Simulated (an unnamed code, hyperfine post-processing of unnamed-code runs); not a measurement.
# Fermi-contact shifts in LiNiPO4, part 2 of 2

Wanted: contact shifts and dipolar anisotropies of 7Li, 31P and 17O in paramagnetic LiNiPO4 at 330 K.

DFT, PBEsol+U, plane-wave PAW, default files, collinear spin, scalar-relativistic.

So far. Step 2 (Saturated spin state): Spin density in the ac plane at fractional y = 0.001, with atoms of Ni and P and O within 0.2 Å of it.

**3. Spin flips**

Above the ordering point the moments are not free: their couplings set the Weiss constant, which scales every shift. Reversing one ion measures these couplings, and shows at once how much of each shift that ion sends.

The input, input.yaml:

```yaml
crystal:
  lattice:
    - [4.83326, 0.0, 0.0]
    - [0.0, 6.397438, 0.0]
    - [0.0, 0.0, 9.863151]
  atoms:
    - { symbol: Ni, position: [0.4790456923, 0.4847224959, 0.9764165926], spin: -1.7 }
    - { symbol: Ni, position: [0.5209543077, 0.9847224959, 0.5235834074], spin: 1.7 }
    - { symbol: Ni, position: [0.0209543077, 0.5152775041, 0.4764165926], spin: 1.7 }
    - { symbol: Ni, position: [0.9790456923, 0.0152775041, 0.0235834074], spin: 1.7 }
    - { symbol: P, position: [0.4133187964, 0.0026697164, 0.846177198] }
    - { symbol: P, position: [0.5866812036, 0.5026697164, 0.653822802] }
    - { symbol: P, position: [0.0866812036, 0.9973302836, 0.346177198] }
    - { symbol: P, position: [0.9133187964, 0.4973302836, 0.153822802] }
    - { symbol: O, position: [0.2669794231, 0.8138226844, 0.9177718453] }
    - { symbol: O, position: [0.277918348, 0.2008161379, 0.9153475115] }
    - { symbol: O, position: [0.7320083562, 0.9985193939, 0.8548023007] }
    - { symbol: O, position: [0.689901274, 0.5062461611, 0.8031007429] }
    - { symbol: O, position: [0.310098726, 1.0062461611, 0.6968992571] }
    - { symbol: O, position: [0.2679916438, 0.4985193939, 0.6451976993] }
    - { symbol: O, position: [0.722081652, 0.7008161379, 0.5846524885] }
    - { symbol: O, position: [0.7330205769, 0.3138226844, 0.5822281547] }
    - { symbol: O, position: [0.2330205769, 0.1861773156, 0.4177718453] }
    - { symbol: O, position: [0.222081652, 0.7991838621, 0.4153475115] }
    - { symbol: O, position: [0.7679916438, 0.0014806061, 0.3548023007] }
    - { symbol: O, position: [0.810098726, 0.4937538389, 0.3031007429] }
    - { symbol: O, position: [0.189901274, -0.0062461611, 0.1968992571] }
    - { symbol: O, position: [0.2320083562, 0.5014806061, 0.1451976993] }
    - { symbol: O, position: [0.777918348, 0.2991838621, 0.0846524885] }
    - { symbol: O, position: [0.7669794231, 0.6861773156, 0.0822281547] }
    - { symbol: Li, position: [0.96760001, 0.7556137573, 0.7700614188] }
    - { symbol: Li, position: [0.03239999, 0.2556137573, 0.7299385812] }
    - { symbol: Li, position: [0.53239999, 0.2443862427, 0.2700614188] }
    - { symbol: Li, position: [0.46760001, 0.7443862427, 0.2299385812] }
magnetization:
  spin_polarized: true
kpoints:
  mp_grid: { grid: [5, 4, 3] }
scf:
  lower_state_search: "off"
  occupations: { method: fermi_dirac, width: 0.02 }
hamiltonian:
  xc: pbesol
  hubbard: [{ species: Ni, l: d, u_eff: 5 }]
output:
  efg:
    contact_densities: true
    quadrupole_moments_barn: { Ni: 0.162, O: -0.02558, Li: -0.0401 }
  forces: false
```

Started as:

```bash
> dft run input.yaml --threads 4 --pin off --max-ram 16384MiB --backend cpu --events-out ev --progress --plain --runs-dir out
```

The log of the run:

```text
[a pick of lines, long numbers rounded; other set-up, energy and force rows are left out]
[...]
atom   1  Ni V_zz =    -5.585169   η = 0.9101   by run symmetry: allowed   C_q = -21.8779 MHz
[...]
atom   2  Ni V_zz =    -5.699463   η = 0.8921   by run symmetry: allowed   C_q = -22.3256 MHz
[...]
atom   3  Ni V_zz =    -5.688550   η = 0.8887   by run symmetry: allowed   C_q = -22.2829 MHz
[...]
atom   4  Ni V_zz =    -5.572046   η = 0.9082   by run symmetry: allowed   C_q = -21.8265 MHz
[...]
atom   5  P  V_zz =    +1.071577   η = 0.7198   by run symmetry: allowed
[...]
atom   6  P  V_zz =    +1.080993   η = 0.7194   by run symmetry: allowed
[...]
atom   7  P  V_zz =    +1.077472   η = 0.7020   by run symmetry: allowed
[...]
atom   8  P  V_zz =    +1.070531   η = 0.7069   by run symmetry: allowed
[...]
atom   9  O  V_zz =    +7.643745   η = 0.8069   by run symmetry: allowed   C_q = -4.7278 MHz
[...]
atom  14  O  V_zz =    +9.175646   η = 0.3687   by run symmetry: allowed   C_q = -5.6753 MHz
[...]
atom  15  O  V_zz =    +8.013934   η = 0.7955   by run symmetry: allowed   C_q = -4.9568 MHz
[...]
atom  16  O  V_zz =    +7.715685   η = 0.7743   by run symmetry: allowed   C_q = -4.7723 MHz
[...]
atom  21  O  V_zz =    +8.732129   η = 0.5064   by run symmetry: allowed   C_q = -5.4010 MHz
[...]
atom  22  O  V_zz =    +9.173093   η = 0.3684   by run symmetry: allowed   C_q = -5.6738 MHz
[...]
atom  23  O  V_zz =    +7.918024   η = 0.8403   by run symmetry: allowed   C_q = -4.8975 MHz
[...]
atom  24  O  V_zz =    +7.645757   η = 0.8068   by run symmetry: allowed   C_q = -4.7291 MHz
[...]
atom  25  Li V_zz =    -0.071209   η = 0.5395   by run symmetry: allowed   C_q = +0.0690 MHz
[...]
atom  26  Li V_zz =    -0.071222   η = 0.5382   by run symmetry: allowed   C_q = +0.0691 MHz
[...]
atom  27  Li V_zz =    -0.071216   η = 0.5378   by run symmetry: allowed   C_q = +0.0691 MHz
[...]
atom  28  Li V_zz =    -0.071195   η = 0.5394   by run symmetry: allowed   C_q = +0.0690 MHz
[...]
Occupation matrices written to <dir>
```

Run time: 3.6 min. Hardware: 4 threads of Arm Neoverse V1, shared host; peak memory 2.6 GiB.

The parallel state has -35973.2360 eV at zero smearing. Each flip reverses one ion with all its periodic images. It gives an energy and, by half the change of the contact field, the share of that set of ions in each shift at 330 K (ppm; atoms of one site can get unlike shares):

| atom reversed | energy (eV) | change (meV) | Li | P | O(1) | O(2) | O(3) | O(4) |
| --- | --- | --- | --- | --- | --- | --- | --- | --- |
| Ni1 | -35973.2585 | -22.5 | -17 / -14 / -12 / -11 | -20 / 337 / 1080 / 1160 | 0.2 / 72 / 5520 / 6220 | 5.7 / 258 / 7170 / 9190 | -7.4 / 24 / 28 / 8450 | 74 / 154 / 202 / 9010 |

In mean-field theory Θ = ΔE (S + 1) / (6 S k_B): Θ = -87 K. Couplings between an ion and its own images are missing, but in this cell they lie beyond the nearest magnetic neighbours. Θ = 0 is used for the shifts.

**4. Cost against result**

Spin transfer to the ligands hangs on how far the functional delocalises the open shell, so other levels show how much the fields depend on it.

Contact fields (T) with all moments parallel; times on 4 threads of Arm Neoverse V1, shared host.

| level | moment (μB) | time | Li | P | O(1) | O(2) | O(3) | O(4) |
| --- | --- | --- | --- | --- | --- | --- | --- | --- |
| PBEsol +U Ni 5 eV | 8.00 | 2.7 min | -0.0195 | 0.940 | 4.35 | 6.12 | 3.13 | 3.48 |
| PBEsol +U Ni 6.2 eV | 8.00 | 2.2 min | -0.0171 | 0.937 | 4.04 | 5.69 | 2.94 | 3.27 |
| PBEsol | 8.00 | 90 s | -0.0314 | 0.939 | 5.48 | 7.78 | 3.75 | 4.18 |

**5. Scaling to the paramagnet**

The shift is δ = B · g μB (S + 1) / (3 k_B (T − Θ)) with g = 2; at 330 K and Θ = 0 K one tesla gives 2714 ppm. The anisotropy is a sum over point dipoles on the Ni ions, scaled alike; on atoms bound to Ni, spin in their own p shell adds an anisotropy that this leaves out.

| site | nucleus | δ_iso (ppm) | with the calculated Θ | reduced anisotropy (ppm) | asymmetry |
| --- | --- | --- | --- | --- | --- |
| Li | 7Li | -53 | -42 | 388 | 0.10 |
| P | 31P | 2550 | 2020 | 307 | 0.33 |
| O(1) | 17O | 11800 | 9340 | 1150 | 0.23 |
| O(2) | 17O | 16600 | 13100 | 1310 | 0.31 |
| O(3) | 17O | 8490 | 6720 | 1100 | 0.08 |
| O(4) | 17O | 9440 | 7470 | 1280 | 0.04 |

The reduced anisotropy is δ_zz − δ_iso, with zz the principal value farthest from δ_iso. The Weiss constant adds its own doubt: exchange couplings from semilocal functionals with a U can miss even their sign, and a Θ lower by 100 K would lower every shift by 23 %.

**6. What came out**

```yaml
spin_of_ni: 1.00
weiss_constant_mean_field_rough_not_used: -87 K
7li_contact_shift_at_330_k_theta_0_k: -53 ppm
31p_contact_shift_at_330_k_theta_0_k: 2550 ppm
17o_contact_shift_at_330_k_theta_0_k: 11800, 16600, 8490, 9440 ppm
```

What this shows: At 330 K the Ni moments shift 7Li on Li by -53 ppm, 31P on P by 2550 ppm, 17O on O(1) by 11800 ppm, 17O on O(2) by 16600 ppm, 17O on O(3) by 8490 ppm and 17O on O(4) by 9440 ppm, scaled with a pure Curie law. No measured Weiss constant is at hand, and the one from single flips is too rough to scale with, so the shifts are given for a pure Curie law; each 30 K of Θ would move them by about 9 %. The calculated Θ of -87 K would multiply them by 0.79. Over the levels shown that keep the moment, the field at Li runs from -0.0314 T (PBEsol) to -0.0171 T (PBEsol +U Ni 6.2 eV). 1 further run of this session (trial settings, or flips that did not finish) is not shown. The shift of Li is negative: the spin density at the nucleus is opposite to the Ni moments, the mark of spin polarisation outweighing delocalisation. All this holds only well above the ordering temperature and the strongest exchange, neither of which is computed. The orbital (chemical) shift and the pseudocontact shift from g anisotropy are not included. For anions bound to the magnetic ion the point-dipole anisotropy lacks the spin in their own p orbitals, and their lines are broad and relax fast. The dipole sum is for a spherical crystallite; bulk susceptibility, which broadens real lines, and quadrupolar couplings are left out.

[Logs are printed without paths, hosts, clocks, repeated set-up lines and the standing remarks that a program may print on its own settings, such as how far it seeks lower states.]

[Hosts, paths, dates, database ids (printed as entryN), source tags and the programs' standing remarks are cut or masked in the printed files.]
